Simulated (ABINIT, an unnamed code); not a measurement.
## Converging GW for Cu2O (Cuprite) in ABINIT

Wanted: a converged G0W0 gap of Cu2O (Cuprite), or an estimate of the limit.

Calculated with ABINIT 10.8.3; LDA and many-body steps on it, plane waves.

The database entry behind the starting cell differs from later determinations by our own check (0.1 to 0.3 % short, probably kX units), so it need not match the best structure at ambient conditions.

In doubt: a PseudoDojo file used here is known to give poor structures and forces, which bears on pressures, cells, forces and phonons.

### 1. The starting structure

Symmetry: Pn-3m, No. 224, cubic system. Conventional cell: a = 4.260 Å, b = 4.260 Å, c = 4.260 Å, α = 90.00°, β = 90.00°, γ = 90.00°. Nearest to Cu lie 2 O at 1.84 Å. O has 4 Cu at 1.84 Å nearest. Farther neighbours and most contacts between anions are not listed.

The cell and positions come from the Crystallography Open Database and are kept as given unless a step says otherwise.

### 2. Empty states on the mesh, 4×4×4 mesh, 437 bands

This step: ABINIT 10.8.3; DFT, LDA, plane waves, norm-conserving pseudopotentials.

The sums over transitions need many empty states on a uniform mesh; this step solves for them.

The input, run.abi:

```
acell 3*1.0 Angstrom
rprim 
  4.260000000000 0.000000000000 0.000000000000
  0.000000000000 4.260000000000 0.000000000000
  0.000000000000 0.000000000000 4.260000000000
ntypat 2
znucl 29 8
natom 6
typat 1 1 1 1 2 2
xred 
  0.250000000000 0.250000000000 0.250000000000
  0.250000000000 0.750000000000 0.750000000000
  0.750000000000 0.750000000000 0.250000000000
  0.750000000000 0.250000000000 0.750000000000
  0.000000000000 0.000000000000 0.000000000000
  0.500000000000 0.500000000000 0.500000000000
pp_dirpath "pseudos"
pseudos "Cu.upf, O.upf"
ecut 38
ngkpt 4 4 4
nshiftk 1
shiftk 0 0 0
kptopt 1
chksymbreak 0
iscf -2
irdden 1
istwfk *1
nband 437
nbdbuf 38
tolwfr 1e-09
nstep 60
prtvol 0
indata_prefix "in"
outdata_prefix "out"
tmpdata_prefix "tmp"
```

Run with:

```
$ OMP_NUM_THREADS=1 mpirun -n 16 abinit run.abi > log
```

Numbers of over 12 decimals in the logs are rounded to 6 here.

Log:

```text
.Version 10.8.3 of ABINIT. v10.8.2 released Aug 2026.

 Symmetries : space group Pn -3 m (#224); Bravais cP (primitive cubic)
[... echo of the input left out ...]
== DATASET  1 ==================================================================
-   mpi_nproc: 16, omp_nthreads: 1 (-1 if OMP is not activated)
-    --> not optimal distribution: autoparal keyword recommended in input file <--

--- !DatasetInfo
iteration_state: {dtset: 1, }
dimensions: {natom: 6, nkpt: 10, mband: 437, nsppol: 1, nspinor: 1, nspden: 1, mpw: 5904, }
cutoff_energies: {ecut:  38.0, pawecutdg:  -1.0, }
[...]
5.91735    5.92447    5.92447    5.92448    5.92698    5.92702    5.94193    5.94194
   5.94195    5.94196    5.94197    5.94218    5.96728    5.96737    5.96912    5.97821
   5.97873    5.99000    5.99178    6.00097    6.00956
 prteigrs : prtvol=0 or 1, do not print more k-points.

== END DATASET(S) ==============================================================
================================================================================

 -outvars: echo values of variables after computation  --------
            nband         437
             nkpt          10
          spgroup         224
 [... the other variables as echoed above ...]

 Calculation completed.
```

Run time: 5.5 min. Hardware: 16 MPI ranks of Arm Neoverse N1, shared host; peak memory 1.5 GiB; 89 min of CPU time.

This step gave:

```yaml
gap: 0.5080 eV
k_of_the_valence_top: 0, 0, 0
k_of_the_conduction_bottom: 0, 0, 0
least_direct_gap: 0.5080 eV
k_points_computed: 10
lowest_point_of_the_top_converged_band_above_the_valence_top: 149.0471 eV
```

On this mesh the gap is 0.508 eV.

The density comes from a self-consistent run that is not shown.

### 3. Screening, 4×4×4 mesh, 88 bands, screening to 76.2 eV

The RPA dielectric matrix is built and inverted for each q.

This step: RPA screening on LDA, plane waves, norm-conserving pseudopotentials.

run.abi: that of step 2 with these lines changed.

```diff
@@ -24,10 +24,11 @@
 chksymbreak 0
-iscf -2
-irdden 1
 istwfk *1
-nband 437
-nbdbuf 38
-tolwfr 1e-09
-nstep 60
-prtvol 0
+occopt 1
+irdwfk 1
+optdriver 3
+nband 88
+ecuteps 2.8
+inclvkb 2
+awtr 1
+symchi 1
 indata_prefix "in"
```

Log:

```text
.Version 10.8.3 of ABINIT. v10.8.2 released Aug 2026.

 Symmetries : space group Pn -3 m (#224); Bravais cP (primitive cubic)
[... echo of the input left out ...]
== DATASET  1 ==================================================================
-   mpi_nproc: 16, omp_nthreads: 1 (-1 if OMP is not activated)

--- !DatasetInfo
iteration_state: {dtset: 1, }
dimensions: {natom: 6, nkpt: 10, mband: 88, nsppol: 1, nspinor: 1, nspden: 1, mpw: 5904, }
cutoff_energies: {ecut:  38.0, pawecutdg:  -1.0, }
electrons: {nelect:   8.80000000E+01, charge:   0.00000000E+00, occopt:   1.00000000E+00, tsmear:   1.00000000E-02, }

 SCREENING: Calculation of the susceptibility and dielectric matrices

 Based on a program developped by R.W. Godby, V. Olevano, G. Onida, and L. Reining.
 Incorporated in ABINIT by V. Olevano, G.-M. Rignanese, and M. Torrent.
.Using double precision arithmetic ; gwpc =  8

[... cell and pseudopotentials left out ...]
--------------------------------------------------------------------------------

 ==== K-mesh for the wavefunctions ====
 Number of points in the irreducible wedge :    10
[... list of points left out ...]
 Together with 48 symmetry operations and time-reversal symmetry
 yields    64 points in the full Brillouin Zone.

 ==== Q-mesh for the screening function ====
 Number of points in the irreducible wedge :    10
[... list of points left out ...]
 Together with 48 symmetry operations and time-reversal symmetry
 yields    64 points in the full Brillouin Zone.

 setmesh: FFT mesh size selected  =    30x   30x   30
          total number of points  =        27000

 vcoul_init : cutoff-mode = AUXILIARY_FUNCTION
 q-points for optical limit:   1
     1)      0.000010    0.000020    0.000030

- screening: taking advantage of time-reversal symmetry
- Maximum band index for partially occupied states nbvw = 44
- Remaining bands to be divided among processors   nbcw = 44
- Number of bands treated by each node ~2

 Number of electrons calculated from density =   88.0000; Expected =   88.0000
 average of density, n =  0.168678
 r_s =    1.1228
 omega_plasma =   39.6172 [eV]

 calculating chi0 at frequencies [eV] :
  1    0.000000E+00    0.000000E+00
  2    0.000000E+00    3.961724E+01

--------------------------------------------------------------------------------
  q-point number  1        q = ( 0.000000, 0.000000, 0.000000) [r.l.u.]
--------------------------------------------------------------------------------
[... chi0 elements left out ...]
 For q-point:  0.000010 0.000020 0.000030
  dielectric constant =  11.3986
  dielectric constant without local fields =  11.9699

  Average fulfillment of the sum rule on Im[epsilon] for q-point    1 :     19.14  [%]
[... wings left out ...]
  q-point number  2        q = ( 0.250000, 0.000000, 0.000000) [r.l.u.]
--------------------------------------------------------------------------------
[... chi0 elements left out ...]
  Average fulfillment of the sum rule on Im[epsilon] for q-point    2 :     25.87  [%]

 [... 8 further q-points ...]
```

Elapsed: 65 s, on 16 MPI ranks; peak memory 5.7 GiB; 17 min of CPU time.

This step gave:

```yaml
eps_infinity_with_local_fields_on_this_mesh_along_the_program_s_q_direction: 11.40
the_same_without_local_fields: 11.97
plasma_frequency: 39.62 eV
plane_waves_in_the_screening_matrix: 123
```

Local fields lower ε∞ by 5 %.

### 4. 88 bands, 76.2 eV

The self-energy is evaluated for the states that the input lists, and the levels follow from it, in one-shot runs by the linearised quasiparticle equation.

This step: G0W0 on LDA, plane waves, norm-conserving pseudopotentials.

run.abi: that of step 3 with these lines changed.

```diff
@@ -27,8 +27,15 @@
 irdwfk 1
-optdriver 3
+optdriver 4
 nband 88
+gwcalctyp 0
+ecutsigx 38
+symsigma 1
+nkptgw 1
+kptgw 
+  0.0000000000 0.0000000000 0.0000000000
+bdgw 
+  42 47
 ecuteps 2.8
-inclvkb 2
-awtr 1
-symchi 1
+irdscr 1
+ppmodel 1
 indata_prefix "in"
```

Log:

```text
.Version 10.8.3 of ABINIT. v10.8.2 released Aug 2026.

 Symmetries : space group Pn -3 m (#224); Bravais cP (primitive cubic)
[... echo of the input left out ...]
== DATASET  1 ==================================================================
-   mpi_nproc: 16, omp_nthreads: 1 (-1 if OMP is not activated)

--- !DatasetInfo
iteration_state: {dtset: 1, }
dimensions: {natom: 6, nkpt: 10, mband: 88, nsppol: 1, nspinor: 1, nspden: 1, mpw: 5904, }
cutoff_energies: {ecut:  38.0, pawecutdg:  -1.0, }
electrons: {nelect:   8.80000000E+01, charge:   0.00000000E+00, occopt:   1.00000000E+00, tsmear:   1.00000000E-02, }

 SIGMA: Calculation of the GW corrections

 Based on a program developped by R.W. Godby, V. Olevano, G. Onida, and L. Reining.
 Incorporated in ABINIT by V. Olevano, G.-M. Rignanese, and M. Torrent.
.Using double precision arithmetic ; gwpc =  8

[... cell and pseudopotentials left out ...]
--------------------------------------------------------------------------------

 ==== K-mesh for the wavefunctions ====
 Number of points in the irreducible wedge :    10
[... list of points left out ...]
 Together with 48 symmetry operations and time-reversal symmetry
 yields    64 points in the full Brillouin Zone.

 ==== Q-mesh for screening function ====
 Number of points in the irreducible wedge :    10
[... list of points left out ...]
 Together with 48 symmetry operations and time-reversal symmetry
 yields    64 points in the full Brillouin Zone.

 vcoul_init : cutoff-mode = AUXILIARY_FUNCTION
 q-points for optical limit:   1
     1)      0.000010    0.000020    0.000030
 setmesh: FFT mesh size selected  =    48x   48x   48
          total number of points  =       110592

 Number of electrons calculated from density =   88.0000; Expected =   88.0000
 average of density, n =  0.168678
 r_s =    1.1228
 omega_plasma =   39.6172 [eV]

 === KS Band Gaps ===
  >>>> For spin  1
   Minimum direct gap =   0.5079 [eV], located at k-point      :   0.0000  0.0000  0.0000
   Fundamental gap    =   0.5079 [eV], Top of valence bands at :   0.0000  0.0000  0.0000
                                       Bottom of conduction at :   0.0000  0.0000  0.0000
 SIGMA fundamental parameters:
 PLASMON POLE MODEL  1
 number of plane-waves for SigmaX                 5743
 number of plane-waves for SigmaC and W            123
 number of plane-waves for wavefunctions          5743
 number of bands                                    88
 number of independent spin polarizations            1
 number of spinorial components                      1
 number of k-points in IBZ                          10
 number of q-points in IBZ                          10
 number of symmetry operations                      48
 number of k-points in BZ                           64
 number of q-points in BZ                           64
 number of frequencies for dSigma/dE                 9
 frequency step for dSigma/dE [eV]                0.25
 number of omega for Sigma on real axis              0
 max omega for Sigma on real axis  [eV]           0.00
 zcut for avoiding poles [eV]                     0.10

 EPSILON^-1 parameters (SCR file):
 dimension of the eps^-1 matrix on file            123
 dimension of the eps^-1 matrix used               123
 number of plane-waves for wavefunctions          5743
 number of bands                                    88
 number of q-points in IBZ                          10
 number of frequencies                               2
 number of real frequencies                          1
 number of imag frequencies                          1

 matrix elements of self-energy operator (all in [eV])

 Perturbative Calculation

--- !SelfEnergy_ee
iteration_state: {dtset: 1, }
kpoint     : [   0.000,    0.000,    0.000, ]
spin       : 1
KS_gap     :    0.508
QP_gap     :    1.379
Delta_QP_KS:    0.871
data: !SigmaeeData |
     Band     E0 <VxcDFT>   SigX SigC(E0)      Z dSigC/dE  Sig(E)    E-E0       E
       42   5.725 -29.288 -35.274   6.072   0.736  -0.358 -29.225   0.064   5.788
       43   5.725 -29.288 -35.274   6.072   0.736  -0.358 -29.225   0.064   5.788
       44   5.725 -29.288 -35.274   6.072   0.736  -0.358 -29.225   0.064   5.788
       45   6.232 -27.936 -25.506  -1.180   0.747  -0.338 -27.002   0.934   7.167
       46   6.919 -10.402  -6.506  -3.062   0.814  -0.228  -9.723   0.679   7.597
       47   6.919 -10.402  -6.506  -3.062   0.814  -0.228  -9.723   0.679   7.597

== END DATASET(S) ==============================================================
================================================================================

 -outvars: echo values of variables after computation  --------
           etotal      0.0000000000E+00
            nband          88
             nkpt          10
          spgroup         224
 [... the other variables as echoed above ...]

 Calculation completed.
```

The job ended after 6 s (16 MPI ranks; peak memory 1.1 GiB).

Numbers from this step:

- G0W0 gap on the points computed: 1.379 eV
- starting gap on the mesh: 0.5080 eV
- k of the valence top: 0, 0, 0
- k of the conduction bottom: 0, 0, 0
- Z at the valence top: 0.736
- Z at the conduction bottom: 0.747
- least direct G0W0 gap on the computed points: 1.379 eV

The gap on the mesh goes from 0.51 eV to 1.38 eV, a correction of +0.87 eV.

### 5. Screening, 4×4×4 mesh, 188 bands, screening to 141.5 eV

This step: RPA screening on LDA, plane waves, norm-conserving pseudopotentials.

run.abi: that of step 4 with these lines changed.

```diff
@@ -27,15 +27,8 @@
 irdwfk 1
-optdriver 4
-nband 88
-gwcalctyp 0
-ecutsigx 38
-symsigma 1
-nkptgw 1
-kptgw 
-  0.0000000000 0.0000000000 0.0000000000
-bdgw 
-  42 47
-ecuteps 2.8
-irdscr 1
-ppmodel 1
+optdriver 3
+nband 188
+ecuteps 5.2
+inclvkb 2
+awtr 1
+symchi 1
 indata_prefix "in"
```

Log:

```text
.Version 10.8.3 of ABINIT. v10.8.2 released Aug 2026.

 Symmetries : space group Pn -3 m (#224); Bravais cP (primitive cubic)
[... echo of the input left out ...]
== DATASET  1 ==================================================================
-   mpi_nproc: 16, omp_nthreads: 1 (-1 if OMP is not activated)

--- !DatasetInfo
iteration_state: {dtset: 1, }
dimensions: {natom: 6, nkpt: 10, mband: 188, nsppol: 1, nspinor: 1, nspden: 1, mpw: 5904, }
cutoff_energies: {ecut:  38.0, pawecutdg:  -1.0, }
electrons: {nelect:   8.80000000E+01, charge:   0.00000000E+00, occopt:   1.00000000E+00, tsmear:   1.00000000E-02, }

 SCREENING: Calculation of the susceptibility and dielectric matrices

 Based on a program developped by R.W. Godby, V. Olevano, G. Onida, and L. Reining.
 Incorporated in ABINIT by V. Olevano, G.-M. Rignanese, and M. Torrent.
.Using double precision arithmetic ; gwpc =  8

[... cell and pseudopotentials left out ...]
--------------------------------------------------------------------------------

 ==== K-mesh for the wavefunctions ====
 Number of points in the irreducible wedge :    10
[... list of points left out ...]
 Together with 48 symmetry operations and time-reversal symmetry
 yields    64 points in the full Brillouin Zone.

 ==== Q-mesh for the screening function ====
 Number of points in the irreducible wedge :    10
[... list of points left out ...]
 Together with 48 symmetry operations and time-reversal symmetry
 yields    64 points in the full Brillouin Zone.

 setmesh: FFT mesh size selected  =    32x   32x   32
          total number of points  =        32768

 vcoul_init : cutoff-mode = AUXILIARY_FUNCTION
 q-points for optical limit:   1
     1)      0.000010    0.000020    0.000030

- screening: taking advantage of time-reversal symmetry
- Maximum band index for partially occupied states nbvw = 44
- Remaining bands to be divided among processors   nbcw = 144
- Number of bands treated by each node ~9

 Number of electrons calculated from density =   88.0000; Expected =   88.0000
 average of density, n =  0.168678
 r_s =    1.1228
 omega_plasma =   39.6172 [eV]

 calculating chi0 at frequencies [eV] :
  1    0.000000E+00    0.000000E+00
  2    0.000000E+00    3.961724E+01

--------------------------------------------------------------------------------
  q-point number  1        q = ( 0.000000, 0.000000, 0.000000) [r.l.u.]
--------------------------------------------------------------------------------
[... chi0 elements left out ...]
 For q-point:  0.000010 0.000020 0.000030
  dielectric constant =  11.4050
  dielectric constant without local fields =  12.0854

  Average fulfillment of the sum rule on Im[epsilon] for q-point    1 :     39.80  [%]
[... wings left out ...]
  q-point number  2        q = ( 0.250000, 0.000000, 0.000000) [r.l.u.]
--------------------------------------------------------------------------------
[... chi0 elements left out ...]
  Average fulfillment of the sum rule on Im[epsilon] for q-point    2 :     47.44  [%]

 [... 8 further q-points ...]
```

Wall time 5.1 min (16 MPI ranks); peak memory 7.1 GiB.

Numbers from this step:

```
ε∞ with local fields, on this mesh, along the program's q direction : 11.40
the same without local fields                                       : 12.09
plasma frequency                                                    : 39.62 eV
plane waves in the screening matrix                                 : 305
```

(Part 1 of 2 ends here.)

[Paths, hosts, dates, memory and timing lines, banners, echoed tables and standing remarks are left out of the program output.]

[Logs are printed without paths, hosts, clocks, repeated set-up lines and the standing remarks that a program may print on its own settings, such as how far it seeks lower states.]

[Runs of the session that timed out or met a known fault of the program may be left out.]

[Hosts, paths, dates, database ids (printed as entryN), source tags and the programs' standing remarks are cut or masked in the printed files.]

[G0W0 gaps are taken among the corrected bands and points alone; a level outside them can change the order at an edge.]

[Where the unnamed code stands beside ABINIT at settings called matched, ABINIT's density can come from a denser mesh and the files from another edition; pairs whose starting gaps differed by over 0.03 eV were left out, so agreement reads better than it is.]
